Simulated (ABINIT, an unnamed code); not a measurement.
# Cs2GeF6 (Fm-3m): G0W0 on several meshes in ABINIT, part 2 of 2

Aim: the GW shift of Cs2GeF6 (Fm-3m) against the k mesh.

ABINIT 10.8.3; LDA and many-body steps on it, plane waves. Known limits of the many-body steps: not at the basis limit; no spin-orbit coupling; coarse k mesh.

So far. Step 4 (2×2×2): The gap on the mesh goes from 6.31 eV to 10.51 eV, a correction of +4.20 eV. Step 5 (Empty states on the mesh, 4×4×4 mesh, 159 bands): On this mesh the gap is 6.312 eV.

The database entry behind the starting cell is an old determination (1927), so it need not match the best structure at ambient conditions.

### Step 7. 4×4×4

This step: G0W0 on LDA, plane waves, norm-conserving pseudopotentials.

Contents of run.abi:

```
acell 3*1.0 Angstrom
rprim 
  0.000000000000 4.495000000000 4.495000000000
  4.495000000000 0.000000000000 4.495000000000
  4.495000000000 4.495000000000 0.000000000000
ntypat 3
znucl 55 32 9
natom 9
typat 1 1 2 3 3 3 3 3 3
xred 
  0.250000000000 0.250000000000 0.250000000000
  0.750000000000 0.750000000000 0.750000000000
  0.000000000000 0.000000000000 0.000000000000
  0.800000000000 0.200000000000 0.200000000000
  0.200000000000 0.800000000000 0.200000000000
  0.200000000000 0.800000000000 0.800000000000
  0.800000000000 0.200000000000 0.800000000000
  0.200000000000 0.200000000000 0.800000000000
  0.800000000000 0.800000000000 0.200000000000
pp_dirpath "pseudos"
pseudos "Cs.upf, Ge.upf, F.upf"
ecut 56
ngkpt 4 4 4
nshiftk 1
shiftk 0 0 0
kptopt 1
chksymbreak 0
istwfk *1
occopt 1
irdwfk 1
optdriver 4
nband 145
gwcalctyp 0
ecutsigx 56
symsigma 1
nkptgw 1
kptgw 
  0.0000000000 0.0000000000 0.0000000000
bdgw 
  39 44
ecuteps 5.2
irdscr 1
ppmodel 1
indata_prefix "in"
outdata_prefix "out"
tmpdata_prefix "tmp"
```

Started as:

```sh
OMP_NUM_THREADS=1 mpirun -n 8 abinit run.abi > log
```

Numbers of over 12 decimals in the logs are rounded to 6 here.

The log of the run:

```text
.Version 10.8.3 of ABINIT. v10.8.2 released Aug 2026.

 Symmetries : space group Fm -3 m (#225); Bravais cF (face-center cubic)
[... echo of the input left out ...]
== DATASET  1 ==================================================================
-   mpi_nproc: 8, omp_nthreads: 1 (-1 if OMP is not activated)

--- !DatasetInfo
iteration_state: {dtset: 1, }
dimensions: {natom: 9, nkpt: 8, mband: 145, nsppol: 1, nspinor: 1, nspden: 1, mpw: 24628, }
cutoff_energies: {ecut:  56.0, pawecutdg:  -1.0, }
electrons: {nelect:   8.20000000E+01, charge:   0.00000000E+00, occopt:   1.00000000E+00, tsmear:   1.00000000E-02, }

 SIGMA: Calculation of the GW corrections

 Based on a program developped by R.W. Godby, V. Olevano, G. Onida, and L. Reining.
 Incorporated in ABINIT by V. Olevano, G.-M. Rignanese, and M. Torrent.
.Using double precision arithmetic ; gwpc =  8

[... cell and pseudopotentials left out ...]
--------------------------------------------------------------------------------

 ==== K-mesh for the wavefunctions ====
 Number of points in the irreducible wedge :     8
[... list of points left out ...]
 Together with 48 symmetry operations and time-reversal symmetry
 yields    64 points in the full Brillouin Zone.

 ==== Q-mesh for screening function ====
 Number of points in the irreducible wedge :     8
[... list of points left out ...]
 Together with 48 symmetry operations and time-reversal symmetry
 yields    64 points in the full Brillouin Zone.

 vcoul_init : cutoff-mode = AUXILIARY_FUNCTION
 q-points for optical limit:   1
     1)      0.000010    0.000020    0.000030
 setmesh: FFT mesh size selected  =    81x   81x   81
          total number of points  =       531441

 Number of electrons calculated from density =   82.0000; Expected =   82.0000
[...]
number of k-points in BZ                           64
 number of q-points in BZ                           64
 number of frequencies for dSigma/dE                 9
 frequency step for dSigma/dE [eV]                0.25
 number of omega for Sigma on real axis              0
 max omega for Sigma on real axis  [eV]           0.00
 zcut for avoiding poles [eV]                     0.10

 EPSILON^-1 parameters (SCR file):
 dimension of the eps^-1 matrix on file            725
 dimension of the eps^-1 matrix used               725
 number of plane-waves for wavefunctions         24357
 number of bands                                   145
 number of q-points in IBZ                           8
 number of frequencies                               2
 number of real frequencies                          1
 number of imag frequencies                          1

 matrix elements of self-energy operator (all in [eV])

 Perturbative Calculation

--- !SelfEnergy_ee
iteration_state: {dtset: 1, }
kpoint     : [   0.000,    0.000,    0.000, ]
spin       : 1
KS_gap     :    6.312
QP_gap     :   10.655
Delta_QP_KS:    4.343
data: !SigmaeeData |
     Band     E0 <VxcDFT>   SigX SigC(E0)      Z dSigC/dE  Sig(E)    E-E0       E
       39  -1.490 -22.553 -30.658   5.516   0.802  -0.247 -24.629  -2.076  -3.567
       40  -1.490 -22.553 -30.658   5.516   0.802  -0.247 -24.629  -2.076  -3.567
       41  -1.490 -22.553 -30.658   5.516   0.802  -0.247 -24.629  -2.076  -3.567
       42   4.822 -12.264  -7.558  -2.143   0.884  -0.131  -9.998   2.266   7.088
       43   7.199  -8.400  -3.743  -2.456   0.891  -0.122  -6.439   1.961   9.160
       44   7.199  -8.400  -3.743  -2.456   0.891  -0.122  -6.439   1.961   9.160

== END DATASET(S) ==============================================================
================================================================================

 -outvars: echo values of variables after computation  --------
           etotal      0.0000000000E+00
            nband         145
             nkpt           8
          spgroup         225
 [... the other variables as echoed above ...]

 Calculation completed.
```

Numbers from this step:

```
G0W0 gap on the points computed              : 10.66 eV
starting gap on the mesh                     : 6.312 eV
k of the valence top                         : 0, 0, 0
k of the conduction bottom                   : 0, 0, 0
Z at the valence top                         : 0.802
Z at the conduction bottom                   : 0.884
least direct G0W0 gap on the computed points : 10.66 eV
```

Against G0W0 in ABINIT (2×2×2 mesh, 145 bands, screening to 141.5 eV, Godby-Needs plasmon pole), the gap moves by +0.144 eV.

### Step 8. Side by side

| run | mesh | bands | screening cutoff (eV) | DFT gap (eV) | gap on the mesh (eV) | direct (eV) | ε∞ used |
| --- | --- | --- | --- | --- | --- | --- | --- |
| 2×2×2 | 2×2×2 | 145 | 141.5 | 6.312 | 10.511 | 10.511 | 2.01 |
| 4×4×4 | 4×4×4 | 145 | 141.5 | 6.312 | 10.655 | 10.655 | 2.00 |

### Step 9. Results

```json
{"2×2×2": "10.511 eV", "4×4×4": "10.655 eV", "known limits": "not at the basis limit; no spin-orbit coupling; coarse k mesh"}
```

4×4×4: +0.144 eV against 2×2×2. Bands and cutoff are finite, so the gap is not at the basis limit. The miss can reach some tenths of an eV and take either sign; the mesh is an error of its own. In the G0W0 runs levels were corrected at 1 k point alone, so a gap called «on the mesh» is the least over those, and an edge elsewhere would be missed. The 2×2×2 mesh is coarse for this cell, which bears on the long-range parts of exchange and screening. The many-body steps are scalar-relativistic: spin-orbit coupling is not in them.

[Paths, hosts, dates, memory and timing lines, banners, echoed tables and standing remarks are left out of the program output.]

[Logs are printed without paths, hosts, clocks, repeated set-up lines and the standing remarks that a program may print on its own settings, such as how far it seeks lower states.]

[Runs of the session that timed out or met a known fault of the program may be left out.]

[Hosts, paths, dates, database ids (printed as entryN), source tags and the programs' standing remarks are cut or masked in the printed files.]

[G0W0 gaps are taken among the corrected bands and points alone; a level outside them can change the order at an edge.]

[Where the unnamed code stands beside ABINIT at settings called matched, ABINIT's density can come from a denser mesh and the files from another edition; pairs whose starting gaps differed by over 0.03 eV were left out, so agreement reads better than it is.]
